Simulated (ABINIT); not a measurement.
# Quasiparticle gap of Cu2O (Cuprite) in ABINIT, part 2 of 3

Wanted: ground state, empty states, screening and self-energy for Cu2O (Cuprite).

ABINIT 10.8.3; LDA and many-body steps on it, plane waves. Known limits of the many-body steps: not at the basis limit; d shell near the gap, gap tends to lie low; coarse k mesh.

So far. Step 2 (Ground state): The gap is direct, at Γ.

The database entry behind the starting cell differs from later determinations by our own check (0.1 to 0.3 % short, probably kX units), so it need not match the best structure at ambient conditions.

In doubt: a PseudoDojo file used here is known to give poor structures and forces, which bears on pressures, cells, forces and phonons.

## (3) Bands along the symmetry lines

Level of this step: DFT, LDA, plane waves, norm-conserving pseudopotentials (ABINIT).

The cheap functional maps the bands first; the places of the edges decide which points the dearer methods must see.

Contents of run.abi:

```
acell 3*1.0 Angstrom
rprim 
  4.260000000000 0.000000000000 0.000000000000
  0.000000000000 4.260000000000 0.000000000000
  0.000000000000 0.000000000000 4.260000000000
ntypat 2
znucl 29 8
natom 6
typat 1 1 1 1 2 2
xred 
  0.250000000000 0.250000000000 0.250000000000
  0.250000000000 0.750000000000 0.750000000000
  0.750000000000 0.750000000000 0.250000000000
  0.750000000000 0.250000000000 0.750000000000
  0.000000000000 0.000000000000 0.000000000000
  0.500000000000 0.500000000000 0.500000000000
pp_dirpath "pseudos"
pseudos "Cu.upf, O.upf"
ecut 38
iscf -2
irdden 1
kptopt 0
nkpt 50
kpt 
  0.00000000 0.00000000 0.00000000
  0.00000000 0.06250000 0.00000000
  0.00000000 0.12500000 0.00000000
  0.00000000 0.18750000 0.00000000
  0.00000000 0.25000000 0.00000000
  0.00000000 0.31250000 0.00000000
  0.00000000 0.37500000 0.00000000
  0.00000000 0.43750000 0.00000000
  0.00000000 0.50000000 0.00000000
  0.06250000 0.50000000 0.00000000
  0.12500000 0.50000000 0.00000000
  0.18750000 0.50000000 0.00000000
  0.25000000 0.50000000 0.00000000
  0.31250000 0.50000000 0.00000000
  0.37500000 0.50000000 0.00000000
  0.43750000 0.50000000 0.00000000
  0.50000000 0.50000000 0.00000000
  0.43750000 0.43750000 0.00000000
  0.37500000 0.37500000 0.00000000
  0.31250000 0.31250000 0.00000000
  0.25000000 0.25000000 0.00000000
  0.18750000 0.18750000 0.00000000
  0.12500000 0.12500000 0.00000000
  0.06250000 0.06250000 0.00000000
  0.00000000 0.00000000 0.00000000
  0.06250000 0.06250000 0.06250000
  0.12500000 0.12500000 0.12500000
  0.18750000 0.18750000 0.18750000
  0.25000000 0.25000000 0.25000000
  0.31250000 0.31250000 0.31250000
  0.37500000 0.37500000 0.37500000
  0.43750000 0.43750000 0.43750000
  0.50000000 0.50000000 0.50000000
  0.43750000 0.50000000 0.43750000
  0.37500000 0.50000000 0.37500000
  0.31250000 0.50000000 0.31250000
  0.25000000 0.50000000 0.25000000
  0.18750000 0.50000000 0.18750000
  0.12500000 0.50000000 0.12500000
  0.06250000 0.50000000 0.06250000
  0.00000000 0.50000000 0.00000000
  0.50000000 0.50000000 0.50000000
  0.50000000 0.50000000 0.43750000
  0.50000000 0.50000000 0.37500000
  0.50000000 0.50000000 0.31250000
  0.50000000 0.50000000 0.25000000
  0.50000000 0.50000000 0.18750000
  0.50000000 0.50000000 0.12500000
  0.50000000 0.50000000 0.06250000
  0.50000000 0.50000000 0.00000000
istwfk *1
nband 51
nbdbuf 2
tolwfr 1e-08
nstep 40
prtwf 0
prtvol 0
indata_prefix "in"
outdata_prefix "out"
tmpdata_prefix "tmp"
```

The run is started by

```sh
> OMP_NUM_THREADS=1 mpirun -n 4 abinit run.abi > log
```

Numbers of over 12 decimals in the logs are rounded to 6 here.

Log:

```text
.Version 10.8.3 of ABINIT. v10.8.2 released Aug 2026.

 Symmetries : space group Pn -3 m (#224); Bravais cP (primitive cubic)
[... echo of the input left out ...]
== DATASET  1 ==================================================================
-   mpi_nproc: 4, omp_nthreads: 1 (-1 if OMP is not activated)

--- !DatasetInfo
iteration_state: {dtset: 1, }
dimensions: {natom: 6, nkpt: 50, mband: 51, nsppol: 1, nspinor: 1, nspden: 1, mpw: 5904, }
cutoff_energies: {ecut:  38.0, pawecutdg:  -1.0, }
electrons: {nelect:   8.80000000E+01, charge:   0.00000000E+00, occopt:   1.00000000E+00, tsmear:   1.00000000E-02, }

 Real(R)+Recip(G) space primitive vectors, cartesian coordinates (Bohr,Bohr^-1):
 R(1)=  8.0502333  0.0000000  0.0000000  G(1)=  0.1242200  0.0000000  0.0000000
 R(2)=  0.0000000  8.0502333  0.0000000  G(2)=  0.0000000  0.1242200  0.0000000
 R(3)=  0.0000000  0.0000000  8.0502333  G(3)=  0.0000000  0.0000000  0.1242200
 Unit cell volume ucvol=  5.2170548E+02 bohr^3
 Angles (23,13,12)=  9.00000000E+01  9.00000000E+01  9.00000000E+01 degrees

 getcut: wavevector=  0.0000  0.0000  0.0000  ngfft=  48  48  48
         ecut(hartree)=     38.000   => boxcut(ratio)=   2.14870

--- Pseudopotential description ------------------------------------------------
- Cu Generated using ONCVPSP code by D. R. Hamann
- 29.00000  19.00000  180309                  znucl, zion, pspdat
12 -1012 2 -1 1456                            pspcod,pspxc,lmax,lloc,mmax
     nproj     2     2     2
  pspatm : epsatm=   21.75811831
         --- l  ekb(1:nproj) -->
             0    4.991760   -0.405763
             1   -3.530089   -0.777937
             2   -6.934749   -2.529723
 pspatm: atomic psp has been read  and splines computed

- O Generated using ONCVPSP code by D. R. Hamann
-  8.00000   6.00000  201201                  znucl, zion, pspdat
12 -1012 2 -1 926                             pspcod,pspxc,lmax,lloc,mmax
     nproj     2     2     1
  pspatm : epsatm=    6.27558587
         --- l  ekb(1:nproj) -->
[...]
2   -1.033686
 pspatm: atomic psp has been read  and splines computed

--------------------------------------------------------------------------------

================================================================================
 prteigrs : about to open file out_EIG
 Non-SCF case, kpt    1 (  0.00000  0.00000  0.00000), residuals and eigenvalues=
  6.51E-09  2.56E-09  4.33E-09  7.87E-09  6.00E-09  9.66E-10  2.11E-09  2.99E-09
  2.18E-09  8.44E-09  1.49E-09  3.27E-09  5.10E-09  2.07E-09  3.83E-09  6.37E-09
  3.50E-09  3.86E-09  1.91E-09  4.53E-09  7.05E-09  2.77E-09  2.33E-09  2.61E-09
[...]
-3.8781E+00 -3.8781E+00 -3.8781E+00 -3.8781E+00 -2.3361E+00 -2.3356E+00
 -2.3356E+00 -2.3356E+00 -2.3256E+00 -2.3256E+00 -2.3253E+00 -2.3253E+00
 -2.3253E+00 -2.3252E+00 -2.3252E+00 -2.3252E+00 -5.2083E-01 -4.9142E-01
[...]
Non-SCF case, kpt   50 (  0.50000  0.50000  0.00000), residuals and eigenvalues=
[...]
1.4374E-01  1.4374E-01  1.5761E-01  1.5761E-01  1.6680E-01  1.6680E-01
  1.8579E-01  1.8579E-01  2.7989E-01  2.7989E-01  3.4990E-01  3.4990E-01
[...]
--- !ResultsGS
iteration_state: {dtset: 1, }
comment   : Summary of ground state results
lattice_vectors:
- [  8.0502333,   0.0000000,   0.0000000, ]
- [  0.0000000,   8.0502333,   0.0000000, ]
- [  0.0000000,   0.0000000,   8.0502333, ]
lattice_lengths: [   8.05023,    8.05023,    8.05023, ]
lattice_angles: [ 90.000,  90.000,  90.000, ] # degrees, (23, 13, 12)
lattice_volume:   5.2170548E+02
convergence: {deltae:  0.000E+00, res2:  0.000E+00, residm:  9.976E-09, diffor:  0.000E+00, }
etotal    :  -7.90766487E+02
entropy   :   0.00000000E+00
fermie    :   2.10374733E-01
cartesian_stress_tensor: null
pressure_GPa: null
xred      :
- [  2.5000E-01,   2.5000E-01,   2.5000E-01, Cu]
- [  2.5000E-01,   7.5000E-01,   7.5000E-01, Cu]
- [  7.5000E-01,   7.5000E-01,   2.5000E-01, Cu]
- [  7.5000E-01,   2.5000E-01,   7.5000E-01, Cu]
- [  0.0000E+00,   0.0000E+00,   0.0000E+00,  O]
- [  5.0000E-01,   5.0000E-01,   5.0000E-01,  O]
cartesian_forces: null
force_length_stats: {min: null, max: null, mean: null, }

 Integrated electronic density in atomic spheres:
 ------------------------------------------------
 Atom  Sphere_radius  Integrated_density
[...]
================================================================================

 ----iterations are completed or convergence reached----

 Mean square residual over all n,k,spin=   50.465E-10; max=  99.763E-10
 reduced coordinates (array xred) for    6 atoms
[...]
cartesian coordinates (angstrom) at end:
    1      1.065000     1.065000     1.065000
    2      1.065000     3.195000     3.195000
    3      3.195000     3.195000     1.065000
    4      3.195000     1.065000     3.195000
    5      0.000000     0.000000     0.000000
    6      2.130000     2.130000     2.130000
 length scales=  1.889726125908  1.889726125908  1.889726125908 bohr
              =  1.000000000000  1.000000000000  1.000000000000 angstroms
 prteigrs : about to open file out_EIG
 Eigenvalues (hartree) for nkpt=  50  k points:
 kpt#   1, nband= 51, wtk=  1.00000, kpt=  0.0000  0.0000  0.0000 (reduced coord)
[...]
kpt#   2, nband= 51, wtk=  1.00000, kpt=  0.0000  0.0625  0.0000 (reduced coord)
[...]
kpt#   3, nband= 51, wtk=  1.00000, kpt=  0.0000  0.1250  0.0000 (reduced coord)
[...]
kpt#  49, nband= 51, wtk=  1.00000, kpt=  0.5000  0.5000  0.0625 (reduced coord)
[...]
0.44552    0.44552    0.53060
 kpt#  50, nband= 51, wtk=  1.00000, kpt=  0.5000  0.5000  0.0000 (reduced coord)
[...]
0.13082    0.13082    0.14150    0.14150    0.14374    0.14374    0.15761    0.15761
   0.16680    0.16680    0.18579    0.18579    0.27989    0.27989    0.34990    0.34990
   0.45645    0.45645    0.51596

== END DATASET(S) ==============================================================
================================================================================

 -outvars: echo values of variables after computation  --------
            nband          51
             nkpt          50
          spgroup         224
 [... the other variables as echoed above ...]

 Calculation completed.
```

Wall time 3 min (4 MPI ranks of Intel Xeon Platinum 8259CL at 2.50GHz (Skylake/Cascade Lake), shared host); peak memory 0.53 GiB.

This step gave:

```yaml
gap: 0.5080 eV
k_of_the_valence_top: 0, 0, 0
k_of_the_conduction_bottom: 0, 0, 0
least_direct_gap: 0.5080 eV
```

The gap is 0.508 eV, as in the run before at this level.

Electronic bands along the path, in eV, zero at the top of the highest filled band:

| point | band 41 | band 42 | band 43 | band 44 | band 45 | band 46 | band 47 | band 48 |
| --- | --- | --- | --- | --- | --- | --- | --- | --- |
| Γ | -1.45 | 0.00 | 0.00 | 0.00 | 0.51 | 1.19 | 1.19 | 7.82 |
| halfway | -1.50 | -1.36 | -0.16 | -0.16 | 1.03 | 2.13 | 2.56 | 6.96 |
| X | -1.17 | -1.17 | -0.42 | -0.42 | 2.23 | 2.23 | 4.21 | 4.21 |
| halfway | -1.22 | -1.22 | -0.56 | -0.56 | 2.21 | 2.21 | 3.87 | 3.87 |
| M | -1.19 | -1.19 | -0.67 | -0.67 | 1.89 | 1.89 | 3.80 | 3.80 |
| halfway | -1.46 | -1.21 | -0.57 | -0.30 | 1.44 | 2.51 | 3.13 | 5.35 |
| Γ | -1.45 | 0.00 | 0.00 | 0.00 | 0.51 | 1.19 | 1.19 | 7.82 |
| halfway | -1.47 | -0.84 | -0.84 | -0.50 | 1.83 | 3.12 | 3.12 | 4.57 |
| R | -1.05 | -0.54 | -0.54 | -0.54 | 2.40 | 2.40 | 2.40 | 4.81 |
| halfway | -1.23 | -1.07 | -0.73 | -0.57 | 2.28 | 2.86 | 3.05 | 4.44 |
| X | -1.17 | -1.17 | -0.42 | -0.42 | 2.23 | 2.23 | 4.21 | 4.21 |
| jump to R | -1.05 | -0.54 | -0.54 | -0.54 | 2.40 | 2.40 | 2.40 | 4.81 |
| halfway | -0.93 | -0.93 | -0.91 | -0.58 | 1.74 | 3.25 | 3.25 | 3.45 |
| M | -1.19 | -1.19 | -0.67 | -0.67 | 1.89 | 1.89 | 3.80 | 3.80 |

## (4) Empty states on the mesh, 4×4×4 mesh, 140 bands

The sums over transitions need many empty states on a uniform mesh; this step solves for them.

Contents of run.abi:

```
acell 3*1.0 Angstrom
rprim 
  4.260000000000 0.000000000000 0.000000000000
  0.000000000000 4.260000000000 0.000000000000
  0.000000000000 0.000000000000 4.260000000000
ntypat 2
znucl 29 8
natom 6
typat 1 1 1 1 2 2
xred 
  0.250000000000 0.250000000000 0.250000000000
  0.250000000000 0.750000000000 0.750000000000
  0.750000000000 0.750000000000 0.250000000000
  0.750000000000 0.250000000000 0.750000000000
  0.000000000000 0.000000000000 0.000000000000
  0.500000000000 0.500000000000 0.500000000000
pp_dirpath "pseudos"
pseudos "Cu.upf, O.upf"
ecut 38
ngkpt 4 4 4
nshiftk 1
shiftk 0 0 0
kptopt 1
chksymbreak 0
iscf -2
irdden 1
istwfk *1
nband 140
nbdbuf 12
tolwfr 1e-09
nstep 60
prtvol 0
indata_prefix "in"
outdata_prefix "out"
tmpdata_prefix "tmp"
```

Log:

```text
.Version 10.8.3 of ABINIT. v10.8.2 released Aug 2026.

 Symmetries : space group Pn -3 m (#224); Bravais cP (primitive cubic)
[... echo of the input left out ...]
== DATASET  1 ==================================================================
-   mpi_nproc: 4, omp_nthreads: 1 (-1 if OMP is not activated)

--- !DatasetInfo
iteration_state: {dtset: 1, }
dimensions: {natom: 6, nkpt: 10, mband: 140, nsppol: 1, nspinor: 1, nspden: 1, mpw: 5904, }
cutoff_energies: {ecut:  38.0, pawecutdg:  -1.0, }
electrons: {nelect:   8.80000000E+01, charge:   0.00000000E+00, occopt:   1.00000000E+00, tsmear:   1.00000000E-02, }

 Real(R)+Recip(G) space primitive vectors, cartesian coordinates (Bohr,Bohr^-1):
 R(1)=  8.0502333  0.0000000  0.0000000  G(1)=  0.1242200  0.0000000  0.0000000
 R(2)=  0.0000000  8.0502333  0.0000000  G(2)=  0.0000000  0.1242200  0.0000000
 R(3)=  0.0000000  0.0000000  8.0502333  G(3)=  0.0000000  0.0000000  0.1242200
 Unit cell volume ucvol=  5.2170548E+02 bohr^3
 Angles (23,13,12)=  9.00000000E+01  9.00000000E+01  9.00000000E+01 degrees

 getcut: wavevector=  0.0000  0.0000  0.0000  ngfft=  48  48  48
         ecut(hartree)=     38.000   => boxcut(ratio)=   2.14870

--- Pseudopotential description ------------------------------------------------
- Cu Generated using ONCVPSP code by D. R. Hamann
- 29.00000  19.00000  180309                  znucl, zion, pspdat
12 -1012 2 -1 1456                            pspcod,pspxc,lmax,lloc,mmax
     nproj     2     2     2
  pspatm : epsatm=   21.75811831
         --- l  ekb(1:nproj) -->
             0    4.991760   -0.405763
             1   -3.530089   -0.777937
             2   -6.934749   -2.529723
 pspatm: atomic psp has been read  and splines computed

- O Generated using ONCVPSP code by D. R. Hamann
-  8.00000   6.00000  201201                  znucl, zion, pspdat
12 -1012 2 -1 926                             pspcod,pspxc,lmax,lloc,mmax
     nproj     2     2     1
  pspatm : epsatm=    6.27558587
         --- l  ekb(1:nproj) -->
[...]
2   -1.033686
 pspatm: atomic psp has been read  and splines computed

--------------------------------------------------------------------------------

================================================================================
 prteigrs : about to open file out_EIG
 Non-SCF case, kpt    1 (  0.00000  0.00000  0.00000), residuals and eigenvalues=
  1.83E-10  1.31E-10  3.03E-10  6.61E-10  1.27E-10  8.76E-11  1.27E-10  1.68E-10
  1.13E-10  1.48E-10  1.25E-10  1.47E-10  1.20E-10  9.96E-11  2.11E-10  2.36E-10
  9.33E-10  8.01E-11  8.19E-11  1.16E-10  2.72E-10  2.06E-10  1.33E-10  2.17E-10
[...]
4.70E-05  2.81E-05  1.01E-04  1.42E-03
 -3.8781E+00 -3.8781E+00 -3.8781E+00 -3.8781E+00 -2.3361E+00 -2.3356E+00
 -2.3356E+00 -2.3356E+00 -2.3256E+00 -2.3256E+00 -2.3253E+00 -2.3253E+00
 -2.3253E+00 -2.3252E+00 -2.3252E+00 -2.3252E+00 -5.2083E-01 -4.9142E-01
[...]
2.2527E+00  2.2924E+00  2.2924E+00  2.3205E+00  2.3205E+00  2.3205E+00
  2.4082E+00  2.4082E+00  2.4082E+00  2.5047E+00  2.5048E+00  2.5346E+00
  2.5347E+00  2.5370E+00
 prteigrs : prtvol=0 or 1, do not print more k-points.

--- !ResultsGS
iteration_state: {dtset: 1, }
comment   : Summary of ground state results
lattice_vectors:
- [  8.0502333,   0.0000000,   0.0000000, ]
- [  0.0000000,   8.0502333,   0.0000000, ]
- [  0.0000000,   0.0000000,   8.0502333, ]
lattice_lengths: [   8.05023,    8.05023,    8.05023, ]
lattice_angles: [ 90.000,  90.000,  90.000, ] # degrees, (23, 13, 12)
lattice_volume:   5.2170548E+02
convergence: {deltae:  0.000E+00, res2:  0.000E+00, residm:  9.986E-10, diffor:  0.000E+00, }
etotal    :  -7.90766487E+02
entropy   :   0.00000000E+00
fermie    :   2.10374733E-01
cartesian_stress_tensor: null
pressure_GPa: null
xred      :
- [  2.5000E-01,   2.5000E-01,   2.5000E-01, Cu]
- [  2.5000E-01,   7.5000E-01,   7.5000E-01, Cu]
- [  7.5000E-01,   7.5000E-01,   2.5000E-01, Cu]
- [  7.5000E-01,   2.5000E-01,   7.5000E-01, Cu]
- [  0.0000E+00,   0.0000E+00,   0.0000E+00,  O]
- [  5.0000E-01,   5.0000E-01,   5.0000E-01,  O]
cartesian_forces: null
force_length_stats: {min: null, max: null, mean: null, }

 Integrated electronic density in atomic spheres:
 ------------------------------------------------
 Atom  Sphere_radius  Integrated_density
[...]
================================================================================

 ----iterations are completed or convergence reached----

 Mean square residual over all n,k,spin=   36.908E-11; max=  99.860E-11
 reduced coordinates (array xred) for    6 atoms
[...]
0.000000000000      0.000000000000      0.000000000000
       0.500000000000      0.500000000000      0.500000000000

 cartesian coordinates (angstrom) at end:
    1      1.065000     1.065000     1.065000
    2      1.065000     3.195000     3.195000
[...]
6      2.130000     2.130000     2.130000
 length scales=  1.889726125908  1.889726125908  1.889726125908 bohr
              =  1.000000000000  1.000000000000  1.000000000000 angstroms
 prteigrs : about to open file out_EIG
 Eigenvalues (hartree) for nkpt=  10  k points:
 kpt#   1, nband=140, wtk=  0.01563, kpt=  0.0000  0.0000  0.0000 (reduced coord)
[...]
2.12638    2.12638    2.12638    2.15055    2.15055    2.15055    2.25269    2.29238
   2.29238    2.32053    2.32053    2.32053    2.40815    2.40815    2.40815    2.50474
   2.50479    2.53463    2.53474    2.53696
 prteigrs : prtvol=0 or 1, do not print more k-points.

== END DATASET(S) ==============================================================
================================================================================

 -outvars: echo values of variables after computation  --------
            nband         140
             nkpt          10
          spgroup         224
 [... the other variables as echoed above ...]

 Calculation completed.
```

The job ended after 2.3 min (4 MPI ranks; peak memory 0.47 GiB).

Numbers from this step:

| Quantity | Value |
| --- | --- |
| gap | 0.5080 eV |
| k of the valence top | 0, 0, 0 |
| k of the conduction bottom | 0, 0, 0 |
| least direct gap | 0.5080 eV |
| k points computed | 10 |
| lowest point of the top converged band, above the valence top | 53.0587 eV |

On this mesh the gap is 0.508 eV.

## (5) Screening, 4×4×4 mesh, 128 bands, screening to 103.4 eV

The RPA dielectric matrix is built and inverted for each q.

This step: RPA screening on LDA, plane waves, norm-conserving pseudopotentials.

Edit run.abi of step 4 so:

```diff
@@ -24,10 +24,11 @@
 chksymbreak 0
-iscf -2
-irdden 1
 istwfk *1
-nband 140
-nbdbuf 12
-tolwfr 1e-09
-nstep 60
-prtvol 0
+occopt 1
+irdwfk 1
+optdriver 3
+nband 128
+ecuteps 3.8
+inclvkb 2
+awtr 1
+symchi 1
 indata_prefix "in"
```

Log:

```text
.Version 10.8.3 of ABINIT. v10.8.2 released Aug 2026.

 Symmetries : space group Pn -3 m (#224); Bravais cP (primitive cubic)
[... echo of the input left out ...]
== DATASET  1 ==================================================================
-   mpi_nproc: 4, omp_nthreads: 1 (-1 if OMP is not activated)

--- !DatasetInfo
iteration_state: {dtset: 1, }
dimensions: {natom: 6, nkpt: 10, mband: 128, nsppol: 1, nspinor: 1, nspden: 1, mpw: 5904, }
cutoff_energies: {ecut:  38.0, pawecutdg:  -1.0, }
electrons: {nelect:   8.80000000E+01, charge:   0.00000000E+00, occopt:   1.00000000E+00, tsmear:   1.00000000E-02, }

 SCREENING: Calculation of the susceptibility and dielectric matrices

 Based on a program developped by R.W. Godby, V. Olevano, G. Onida, and L. Reining.
 Incorporated in ABINIT by V. Olevano, G.-M. Rignanese, and M. Torrent.
.Using double precision arithmetic ; gwpc =  8

[... cell and pseudopotentials left out ...]
--------------------------------------------------------------------------------

 ==== K-mesh for the wavefunctions ====
 Number of points in the irreducible wedge :    10
[... list of points left out ...]
 Together with 48 symmetry operations and time-reversal symmetry
 yields    64 points in the full Brillouin Zone.

 ==== Q-mesh for the screening function ====
 Number of points in the irreducible wedge :    10
[... list of points left out ...]
 Together with 48 symmetry operations and time-reversal symmetry
 yields    64 points in the full Brillouin Zone.

 setmesh: FFT mesh size selected  =    30x   30x   30
          total number of points  =        27000

 vcoul_init : cutoff-mode = AUXILIARY_FUNCTION
 q-points for optical limit:   1
     1)      0.000010    0.000020    0.000030

- screening: taking advantage of time-reversal symmetry
- Maximum band index for partially occupied states nbvw = 44
- Remaining bands to be divided among processors   nbcw = 84
- Number of bands treated by each node ~21

 Number of electrons calculated from density =   88.0000; Expected =   88.0000
 average of density, n =  0.168678
 r_s =    1.1228
 omega_plasma =   39.6172 [eV]

 calculating chi0 at frequencies [eV] :
  1    0.000000E+00    0.000000E+00
  2    0.000000E+00    3.961724E+01

--------------------------------------------------------------------------------
  q-point number  1        q = ( 0.000000, 0.000000, 0.000000) [r.l.u.]
--------------------------------------------------------------------------------
[... chi0 elements left out ...]
 For q-point:  0.000010 0.000020 0.000030
  dielectric constant =  11.4302
  dielectric constant without local fields =  12.0478

  Average fulfillment of the sum rule on Im[epsilon] for q-point    1 :     28.97  [%]
[... wings left out ...]
  q-point number  2        q = ( 0.250000, 0.000000, 0.000000) [r.l.u.]
--------------------------------------------------------------------------------
[... chi0 elements left out ...]
  Average fulfillment of the sum rule on Im[epsilon] for q-point    2 :     36.28  [%]

 [... 8 further q-points ...]
```

Run time: 3.8 min. Hardware: 4 MPI ranks; peak memory 1.8 GiB; 15 min of CPU time.

Numbers from this step:

```
ε∞ with local fields, on this mesh, along the program's q direction : 11.43
the same without local fields                                       : 12.05
plasma frequency                                                    : 39.62 eV
plane waves in the screening matrix                                 : 179
```

Local fields lower ε∞ by 5 %.

(Continued in part 3 of 3.)

[Paths, hosts, dates, memory and timing lines, banners, echoed tables and standing remarks are left out of the program output.]

[Logs are printed without paths, hosts, clocks, repeated set-up lines and the standing remarks that a program may print on its own settings, such as how far it seeks lower states.]

[Runs of the session that timed out or met a known fault of the program may be left out.]

[Hosts, paths, dates, database ids (printed as entryN), source tags and the programs' standing remarks are cut or masked in the printed files.]

[G0W0 gaps are taken among the corrected bands and points alone; a level outside them can change the order at an edge.]

[Where the unnamed code stands beside ABINIT at settings called matched, ABINIT's density can come from a denser mesh and the files from another edition; pairs whose starting gaps differed by over 0.03 eV were left out, so agreement reads better than it is.]
